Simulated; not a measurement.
# Br_F in YF3 (Pnma), charge 0

Aim: the structure, spin and electronic states of Br_F in YF3 (Pnma) with charge 0. The model is a cell of 64 host atoms with 1 F taken out and 1 Br put in.

Method: plane-wave PAW DFT, LDA; relaxation and single points of a defect supercell.

### 1. Starting point

The cell holds 64 atoms: 16 Y, 47 F and 1 Br. Its edges and angles: a = 9.232 Å, b = 9.232 Å, c = 8.528 Å, α = 90.0°, β = 90.0°, γ = 86.1°. It derives from YF3 (space group Pnma). Nearest the centre at fractional (0.615, 0.449, 0.692): Br58 at 0.00 Å, Y40 at 2.26 Å, Y37 at 2.26 Å, Y36 at 2.26 Å, F47 at 2.46 Å, F42 at 2.52 Å, F28 at 2.53 Å, F60 at 2.53 Å.

Coordinates:

```xyz
64
Lattice="6.3014 6.7471 0.0000 -6.3014 6.7471 0.0000 0.0000 0.0000 8.5279" Properties=species:S:1:pos:R:3 pbc="T T T"
Y    -2.3294    5.0603    3.9861
Y     3.9720    5.0603    3.9861
Y    -0.8213    1.6868    1.8542
Y    -0.8213    8.4339    1.8542
Y     0.8213    5.0603    2.4098
Y     0.8213   11.8074    2.4098
Y    -3.9720    8.4339    0.2778
Y     2.3294    8.4339    0.2778
F     1.0467    2.9475    1.6414
F     1.0467    9.6946    1.6414
F     2.1040    3.7996    3.7734
F     2.1040   10.5467    3.7734
F    -2.1040    7.1732    0.4906
F     4.1974    7.1732    0.4906
F    -1.0467    6.3210    2.6225
F     5.2548    6.3210    2.6225
F    -3.0194    8.4339    2.4854
F     3.2820    8.4339    2.4854
F    -0.1313    5.0603    0.3534
F    -0.1313   11.8074    0.3534
F     0.1313    1.6868    3.9105
F     0.1313    8.4339    3.9105
F    -3.2820    5.0603    1.7786
F     3.0194    5.0603    1.7786
F    -5.2548    7.1732    1.6414
F     1.0467    7.1732    1.6414
F    -4.1974    6.3210    3.7734
F     2.1040    6.3210    3.7734
F    -2.1040    2.9475    0.4906
F    -2.1040    9.6946    0.4906
F    -1.0467    3.7996    2.6225
F    -1.0467   10.5467    2.6225
Y    -2.3294    5.0603    8.2501
Y     3.9720    5.0603    8.2501
Y    -0.8213    1.6868    6.1181
Y    -0.8213    8.4339    6.1181
Y     0.8213    5.0603    6.6737
Y     0.8213   11.8074    6.6737
Y    -3.9720    8.4339    4.5417
Y     2.3294    8.4339    4.5417
F     1.0467    2.9475    5.9053
F     1.0467    9.6946    5.9053
F     2.1040    3.7996    8.0373
F     2.1040   10.5467    8.0373
F    -2.1040    7.1732    4.7545
F     4.1974    7.1732    4.7545
F    -1.0467    6.3210    6.8865
F     5.2548    6.3210    6.8865
F    -3.0194    8.4339    6.7493
F     3.2820    8.4339    6.7493
F    -0.1313    5.0603    4.6173
F    -0.1313   11.8074    4.6173
F     0.1313    1.6868    8.1745
F     0.1313    8.4339    8.1745
F    -3.2820    5.0603    6.0425
F     3.0194    5.0603    6.0425
F    -5.2548    7.1732    5.9053
Br    1.0467    7.1732    5.9053
F    -4.1974    6.3210    8.0373
F     2.1040    6.3210    8.0373
F    -2.1040    2.9475    4.7545
F    -2.1040    9.6946    4.7545
F    -1.0467    3.7996    6.8865
F    -1.0467   10.5467    6.8865
```

The host's dielectric constants go in as inputs: (2.84, 2.78, 2.71) for the electrons alone, (9.26, 9.05, 12.51) with the ions, computed on the host (DFPT, LDA).

The cell's shortest repeat is 8.5 Å.

### 2. Geometry, LDA

Each atom starts 0.05 Å or so off its site in a random direction. Forces are taken at one point at (¼, ¼, ¼).

The input, q0.relax/input.yaml:

```yaml
crystal:
  lattice:
    - [6.30141273, 6.74710329, 0.0]
    - [-6.30141273, 6.74710329, 0.0]
    - [0.0, 0.0, 4.26393379]
  atoms:
    - { symbol: "Y", position: [0.19016964, 0.55983036, 0.93484724] }
    - { symbol: "Y", position: [0.69016964, 0.05983036, 0.93484724] }
    - { symbol: "Y", position: [0.05983036, 0.19016964, 0.43484724] }
    - { symbol: "Y", position: [0.55983036, 0.69016964, 0.43484724] }
    - { symbol: "Y", position: [0.44016964, 0.30983036, 0.56515276] }
    - { symbol: "Y", position: [0.94016964, 0.80983036, 0.56515276] }
    - { symbol: "Y", position: [0.30983036, 0.94016964, 0.06515276] }
    - { symbol: "Y", position: [0.80983036, 0.44016964, 0.06515276] }
    - { symbol: F, position: [0.30147525, 0.1353757, 0.38494932] }
    - { symbol: F, position: [0.80147525, 0.6353757, 0.38494932] }
    - { symbol: F, position: [0.44852475, 0.1146243, 0.88494932] }
    - { symbol: F, position: [0.94852475, 0.6146243, 0.88494932] }
    - { symbol: F, position: [0.3646243, 0.69852475, 0.11505068] }
    - { symbol: F, position: [0.8646243, 0.19852475, 0.11505068] }
    - { symbol: F, position: [0.3853757, 0.55147525, 0.61505068] }
    - { symbol: F, position: [0.8853757, 0.05147525, 0.61505068] }
    - { symbol: F, position: [0.38542102, 0.86457898, 0.58287999] }
    - { symbol: F, position: [0.88542102, 0.36457898, 0.58287999] }
    - { symbol: F, position: [0.36457898, 0.38542102, 0.08287998] }
    - { symbol: F, position: [0.86457898, 0.88542102, 0.08287998] }
    - { symbol: F, position: [0.13542102, 0.11457898, 0.91712002] }
    - { symbol: F, position: [0.63542102, 0.61457898, 0.91712002] }
    - { symbol: F, position: [0.11457898, 0.63542102, 0.41712002] }
    - { symbol: F, position: [0.61457898, 0.13542102, 0.41712002] }
    - { symbol: F, position: [0.1146243, 0.94852475, 0.38494932] }
    - { symbol: F, position: [0.6146243, 0.44852475, 0.38494932] }
    - { symbol: F, position: [0.1353757, 0.80147525, 0.88494932] }
    - { symbol: F, position: [0.6353757, 0.30147525, 0.88494932] }
    - { symbol: F, position: [0.05147525, 0.3853757, 0.11505068] }
    - { symbol: F, position: [0.55147525, 0.8853757, 0.11505068] }
    - { symbol: F, position: [0.19852475, 0.3646243, 0.61505068] }
    - { symbol: F, position: [0.69852475, 0.8646243, 0.61505068] }
  supercell: [1, 1, 2]
  defects: [{ substitution: { at: 57, symbol: Br } }]
basis:
  ecutwfc: 420
  xc_grid: 2
hamiltonian:
  xc: lda
kpoints:
  mp_grid: { grid: [1, 1, 1], shift: [0.25, 0.25, 0.25] }
scf:
  occupations: { method: fixed }
  max_iter: 60
output:
  forces: true
  charged_corrections: { epsilon: [2.84, 2.78, 2.71], static_epsilon: [9.26, 9.05, 12.51] }
relax:
  f_tol: 0.02
  max_steps: 80
  random_displacement: { amplitude: 0.05, seed: 2166 }
checkpoint:
  write: "../q0.relax.run"
  compress: false
  write_wavefunctions: true
  write_every: 100000
```

Command:

```console
dft run input.yaml --threads 4 --pin off --max-ram 6594MiB --backend cpu --events-out ev --progress --plain --runs-dir out
```

Numbers of over 12 decimals in the logs are rounded to 6 here.

The log of the run:

```text
[... repeated set-up lines and file paths are left out, and long positions are rounded to six places ...]
Engine: dft, aarch64-unknown-linux-gnu
Pseudopotentials: kind: paw
Pseudopotential: Y, paw, valence charge 11, recommended cutoff 420 eV (normal), Y.paw
Pseudopotential: F, paw, valence charge 7, recommended cutoff 420 eV (normal), F.paw
Pseudopotential: Br, paw, valence charge 7, recommended cutoff 420 eV (normal), Br.paw
Functional definition: SPW92
  exchange = slater_x
  correlation = pw_c
Crystal: 64 atoms, lattice volume = 725.146 Å³
Basis set: ecut = 420 eV, 14155 PW (Γ), exchange–correlation on 128×128×120 points (8 copies of the dense FFT grid, shifted against one another)
Bands: 320, of which v1, the nominal top of the filled ones, is band 256 counted from 1 (255 counted from 0)
Symmetry: 1 space group operations
k-points: 1
Non-local potential: Y, projectors of the file, l = 0: 3, l = 1: 2, l = 2: 2, l = 3: 1
Non-local potential: F, projectors of the file, l = 0: 2, l = 1: 2, l = 2: 1
Non-local potential: Br, projectors of the file, l = 0: 2, l = 1: 2, l = 2: 2
PAW form: soft (Blöchl's): semilocal exchange-correlation on the pseudo side does not see the compensation charge
PAW frozen core: Y, regenerated for the run's functional, and the local potential with it (the file was generated under x = pbe(κ = 0.804, μ = 0.219515), c = pbe(β = 0.066725))
PAW frozen core: F, regenerated for the run's functional, and the local potential with it (the file was generated under x = pbe(κ = 0.804, μ = 0.219515), c = pbe(β = 0.066725))
PAW frozen core: Br, regenerated for the run's functional, and the local potential with it (the file was generated under x = pbe(κ = 0.804, μ = 0.219515), c = pbe(β = 0.066725))
PAW one-centre angular grid: Y, 590 points (default); XC on 64 Gauss nodes
PAW one-centre angular grid: F, 110 points (default); XC on 64 Gauss nodes
PAW one-centre angular grid: Br, 110 points (default); XC on 64 Gauss nodes
Initial density: superposition of atomic densities (neutral atoms: chi_scale 0, normalization atom), corrected by the library's trained network
Initial wavefunctions: pseudopotential atomic-orbital guess
Functional: x = slater, c = lda
SCF iter   1: F=—  HF=-100058.911390 eV  |F-HF|=—  |Δ(HF+E_count)|=         —  Δρ=2.28e-2  dr2=2.59e0  ethr=1.77e-3  ⟨swp⟩=4.0  Hψ=887  notcnv=0  defer=60
preconditioner: auto → Resta (q_TF=auto, 2.575 Å⁻¹)  ε∞=3.9  [insulator: Δε(μ)=6.358 eV  Ē_g=17.622 eV  n_scr=202 (ndim 8)  ℏωp=30.2 eV  f_vac=0.026  ε∞_Penn≈3.9]
SCF iter   2: F=—  HF=-100058.194876 eV  |F-HF|=—  |Δ(HF+E_count)|=   7.17e-1  Δρ=5.43e-3  dr2=6.06e-2  ethr=5.05e-4  ⟨swp⟩=2.0  Hψ=490  notcnv=0  defer=60
SCF iter   3: F=—  HF=-100058.182732 eV  |F-HF|=—  |Δ(HF+E_count)|=   1.21e-2  Δρ=2.51e-3  dr2=2.20e-2  ethr=1.18e-5  ⟨swp⟩=3.0  Hψ=456  notcnv=0  defer=62
SCF iter   4: F=—  HF=-100058.178755 eV  |F-HF|=—  |Δ(HF+E_count)|=   3.98e-3  Δρ=8.97e-4  dr2=2.80e-3  ethr=4.30e-6  ⟨swp⟩=3.0  Hψ=470  notcnv=0  defer=62
SCF iter   5: F=—  HF=-100058.179455 eV  |F-HF|=—  |Δ(HF+E_count)|=   7.00e-4  Δρ=1.91e-4  dr2=1.76e-4  ethr=5.46e-7  ⟨swp⟩=2.0  Hψ=404  notcnv=0  defer=62
SCF iter   6: F=—  HF=-100058.179436 eV  |F-HF|=—  |Δ(HF+E_count)|=   1.86e-5  Δρ=3.63e-5  dr2=1.05e-5  ethr=3.44e-8  ⟨swp⟩=2.0  Hψ=513  notcnv=0  defer=62
SCF iter   7: F=-100058.179437 eV  HF=-100058.179437 eV  |F-HF|=5.18e-7  |Δ(HF+E_count)|=   8.76e-7  Δρ=1.35e-5  dr2=8.90e-7  ethr=1.95e-9  ⟨swp⟩=4.0  Hψ=981  notcnv=0
SCF 1 converged in 7 iterations: F = -100058.179437 eV  dr2 = 8.90e-7
  greatest PAW one-centre occupation: 0.993 electrons in one spin orbital (limit 2), on the Y atom at site 36 (counted from 0), in its partial waves of l = 0
relax step   1: F+E_penalty+E_count = -100058.17943659 eV  Δ(F+E_penalty+E_count) = +0.000e0 eV  max|allowed force component| = 8.162e0 eV/Å  Δτ_max = 0.0000 Å  (7 SCF iters, dr2 threshold 1.00e-5 eV, accepted)
[... the SCF cycles and remarks between the steps are left out from here to the last step ...]
relax step   2: F+E_penalty+E_count = -100061.84597465 eV  Δ(F+E_penalty+E_count) = -3.667e0 eV  max|allowed force component| = 1.813e0 eV/Å  Δτ_max = 0.1948 Å  (6 SCF iters, dr2 threshold 1.00e-4 eV, accepted)
relax step   3: F+E_penalty+E_count = -100063.04217269 eV  Δ(F+E_penalty+E_count) = -1.196e0 eV  max|allowed force component| = 5.555e-1 eV/Å  Δτ_max = 0.1895 Å  (6 SCF iters, dr2 threshold 1.00e-4 eV, accepted)
relax step   4: F+E_penalty+E_count = -100063.32094814 eV  Δ(F+E_penalty+E_count) = -2.788e-1 eV  max|allowed force component| = 4.116e-1 eV/Å  Δτ_max = 0.2000 Å  (6 SCF iters, dr2 threshold 1.93e-5 eV, accepted)
relax step   5: F+E_penalty+E_count = -100063.39502019 eV  Δ(F+E_penalty+E_count) = -7.407e-2 eV  max|allowed force component| = 2.085e-1 eV/Å  Δτ_max = 0.1755 Å  (6 SCF iters, dr2 threshold 1.59e-5 eV, accepted)
relax step   6: F+E_penalty+E_count = -100063.40829929 eV  Δ(F+E_penalty+E_count) = -1.328e-2 eV  max|allowed force component| = 3.143e-2 eV/Å  Δτ_max = 0.0690 Å  (5 SCF iters, dr2 threshold 1.11e-5 eV, accepted)
SCF iter   1: F=—  HF=-100063.408145 eV  |F-HF|=—  |Δ(HF+E_count)|=         —  Δρ=5.13e-4  dr2=1.31e-3  ethr=3.27e-6  ⟨swp⟩=5.0  Hψ=588  notcnv=0  defer=62
SCF iter   2: F=—  HF=-100063.407797 eV  |F-HF|=—  |Δ(HF+E_count)|=   3.48e-4  Δρ=2.39e-4  dr2=2.79e-4  ethr=2.55e-7  ⟨swp⟩=2.0  Hψ=536  notcnv=0  defer=62
SCF iter   3: F=—  HF=-100063.407724 eV  |F-HF|=—  |Δ(HF+E_count)|=   7.28e-5  Δρ=7.29e-5  dr2=2.55e-5  ethr=5.45e-8  ⟨swp⟩=2.0  Hψ=516  notcnv=0  defer=62
SCF iter   4: F=—  HF=-100063.409035 eV  |F-HF|=—  |Δ(HF+E_count)|=   1.31e-3  Δρ=2.48e-5  dr2=3.27e-6  ethr=4.99e-9  ⟨swp⟩=2.0  Hψ=500  notcnv=0  defer=61
SCF iter   5: F=—  HF=-100063.409034 eV  |F-HF|=—  |Δ(HF+E_count)|=   8.57e-7  Δρ=5.00e-6  dr2=2.09e-7  ethr=6.39e-10  ⟨swp⟩=2.0  Hψ=516  notcnv=0  defer=61
SCF iter   6: F=-100063.409034 eV  HF=-100063.409034 eV  |F-HF|=5.14e-8  |Δ(HF+E_count)|=   4.01e-8  Δρ=3.75e-6  dr2=6.07e-8  ethr=1.95e-11  ⟨swp⟩=5.0  Hψ=984  notcnv=0
SCF 7 converged in 6 iterations: F = -100063.409034 eV  dr2 = 6.07e-8
relax step   7: F+E_penalty+E_count = -100063.40903384 eV  Δ(F+E_penalty+E_count) = -7.345e-4 eV  max|allowed force component| = 9.484e-3 eV/Å  Δτ_max = 0.0089 Å  (6 SCF iters, accepted)
NSCF: frozen V_eff on 1 k-points
the band table was solved once a step of the walk had ended and its energy, with any forces and stress, was formed, with the checks that follow a solve (1355 applications of the Hamiltonian). They found nothing against the state; [...]
SCF converged after 6 iterations
Free energy (F): -100063.409034 eV
Harris-Foulkes:  -100063.409034 eV  (|F-HF|=5.14e-8)
Internal energy: -100063.409034 eV  (E = F + TS)
E sigma→0 (E₀):  -100063.409034 eV
Fermi energy:    7.586165 eV
--- Per-component energies (eV) ---
  E_band       = -2236.181442
  E_kinetic    = 14746.384373
  E_local      = -31671.654638  (includes V_loc(G=0)·N_el)
  E_nonlocal   = 4492.561652
  E_hartree    = 11183.038265
  E_xc         = -6723.288068
  E_vxc        = -8090.709859  (∫ρ·V_xc dr)
  E_paw        = -54573.676559  (= ΣΔE_a)
  E_vpaw       = -4078.928851  (= ΣTr[D̂ρ^β])
  E_aug_tail   = 0.095386  (compensation charges beyond the density's cutoff)
  E_ewald      = -37527.672161
  E_core_change = 10.802715  (= ΣΔE_core)
  E_smearing   = -0.000000  (= −TS)
  E_closure    = -0.000000  (closes the sum)
  Σ components = -100063.409034   (vs F -100063.409034, Δ=0.00e0)
--- Forces (eV/Å), atoms counted from 1 ---
  atom   1  Y     -0.00239962     0.00234633    -0.00118715
  atom   2  Y      0.00172659    -0.00198101    -0.00176900
  [... 19 atoms left out ...]
  atom  22  F     -0.00125115    -0.00076789     0.00406481
  [... 5 atoms left out ...]
  atom  28  F     -0.00072021     0.00094780     0.00038179
  [... 7 atoms left out ...]
  atom  36  Y     -0.00402279     0.00268559     0.00048108
  atom  37  Y      0.00405353    -0.00535920    -0.00028631
  [... 2 atoms left out ...]
  atom  40  Y     -0.00269640    -0.00014585    -0.00309861
  [... 1 atom left out ...]
  atom  42  F      0.00061177    -0.00246955    -0.00149890
  [... 4 atoms left out ...]
  atom  47  F      0.00209132     0.00093736    -0.00024386
  [... 2 atoms left out ...]
  atom  50  F     -0.00459721    -0.00196348    -0.00221705
  [... 7 atoms left out ...]
  atom  58  Br     0.00506113     0.00615556    -0.00244791
  [... 1 atom left out ...]
  atom  60  F     -0.00183090     0.00142063     0.00150854
  [... 4 atoms left out ...]
  max |Σ_I F_I| component: 1.92e-5 eV/Å
--- Band table (eV) ---
  k-point 0: bands = ["-32.2326", "-32.1728", "-32.1489", "-32.1441", [... 312 left out ...] "16.3903", "16.4195", "16.4503", "16.4986"]
--- Relaxed structure (7 steps of the walk, 7 accepted, 0 SCFs on fresh bases) ---
  F+E_penalty+E_count = -100063.40903384 eV   max|allowed force component| = 9.484e-3 eV/Å
  atoms:
    - { symbol: Y, position: [0.198767, 0.559703, 0.469787] }
    - { symbol: Y, position: [0.691202, 0.063905, 0.468920] }
    [... 19 atoms left out ...]
    - { symbol: F, position: [0.626093, 0.621455, 0.458667] }
    [... 5 atoms left out ...]
    - { symbol: F, position: [0.637264, 0.303401, 0.428755] }
    [... 7 atoms left out ...]
    - { symbol: Y, position: [0.558435, 0.701672, 0.721848] }
    - { symbol: Y, position: [0.418131, 0.296640, 0.798579] }
    [... 2 atoms left out ...]
    - { symbol: Y, position: [0.815997, 0.460891, 0.478539] }
    [... 1 atom left out ...]
    - { symbol: F, position: [0.805493, 0.650659, 0.671326] }
    [... 4 atoms left out ...]
    - { symbol: F, position: [0.385006, 0.549676, 0.809955] }
    [... 2 atoms left out ...]
    - { symbol: F, position: [0.922642, 0.352526, 0.821334] }
    [... 7 atoms left out ...]
    - { symbol: Br, position: [0.656624, 0.419229, 0.725052] }
    [... 1 atom left out ...]
    - { symbol: F, position: [0.611814, 0.286942, 0.984450] }
    [... 4 atoms left out ...]
```

Elapsed: 72 s, on 4 threads of Arm Neoverse V1, shared host; peak memory 1.5 GiB.

Step by step:

| step | energy less that of the first step (eV) | largest force component (eV/Å) |
| --- | --- | --- |
| 1 | 0.0000 | 8.1625 |
| 2 | -3.6665 | 1.8133 |
| 3 | -4.8627 | 0.5555 |
| 4 | -5.1415 | 0.4116 |
| 5 | -5.2156 | 0.2085 |
| 6 | -5.2289 | 0.0314 |
| 7 | -5.2296 | 0.0095 |

The atoms that moved most (Å, from the sites as typed, ahead of the random displacement, the mean shift of all atoms taken out):

| atom | dx | dy | dz | length |
| --- | --- | --- | --- | --- |
| Br58 | 0.448 | 0.081 | 0.280 | 0.534 |
| Y40 | -0.093 | 0.177 | -0.459 | 0.501 |
| F60 | -0.058 | -0.262 | 0.360 | 0.449 |
| F50 | 0.309 | 0.165 | 0.257 | 0.435 |
| Y37 | -0.057 | -0.242 | 0.138 | 0.285 |
| F42 | -0.072 | 0.126 | -0.179 | 0.230 |
| F10 | 0.111 | -0.043 | 0.161 | 0.200 |
| F18 | 0.074 | -0.069 | -0.164 | 0.193 |

The largest force component ends at 0.0095 eV/Å, within the tolerance of 0.02 eV/Å. The energy fell by 5.23 eV, counted from the randomly displaced start.

Neighbours of Br58 at the end:

| atom | distance (Å) |
| --- | --- |
| F60 | 2.574 |
| Y40 | 2.609 |
| Y37 | 2.620 |
| F50 | 2.623 |
| F42 | 2.658 |
| Y36 | 2.702 |
| F28 | 2.754 |
| F56 | 2.783 |
| F47 | 2.802 |

(Part 1 of 2 ends here.)

[Logs are printed without paths, hosts, clocks, repeated set-up lines and the standing remarks that a program may print on its own settings, such as how far it seeks lower states.]

[Hosts, paths, dates, database ids (printed as entryN), source tags and the programs' standing remarks are cut or masked in the printed files.]

[A defect's name tells the site on which it was built; relaxed atoms can leave that site.]

[For some hosts the program warned that the k-mesh of the response run may be too coarse for force constants and the static dielectric constant; such warnings are not shown here.]
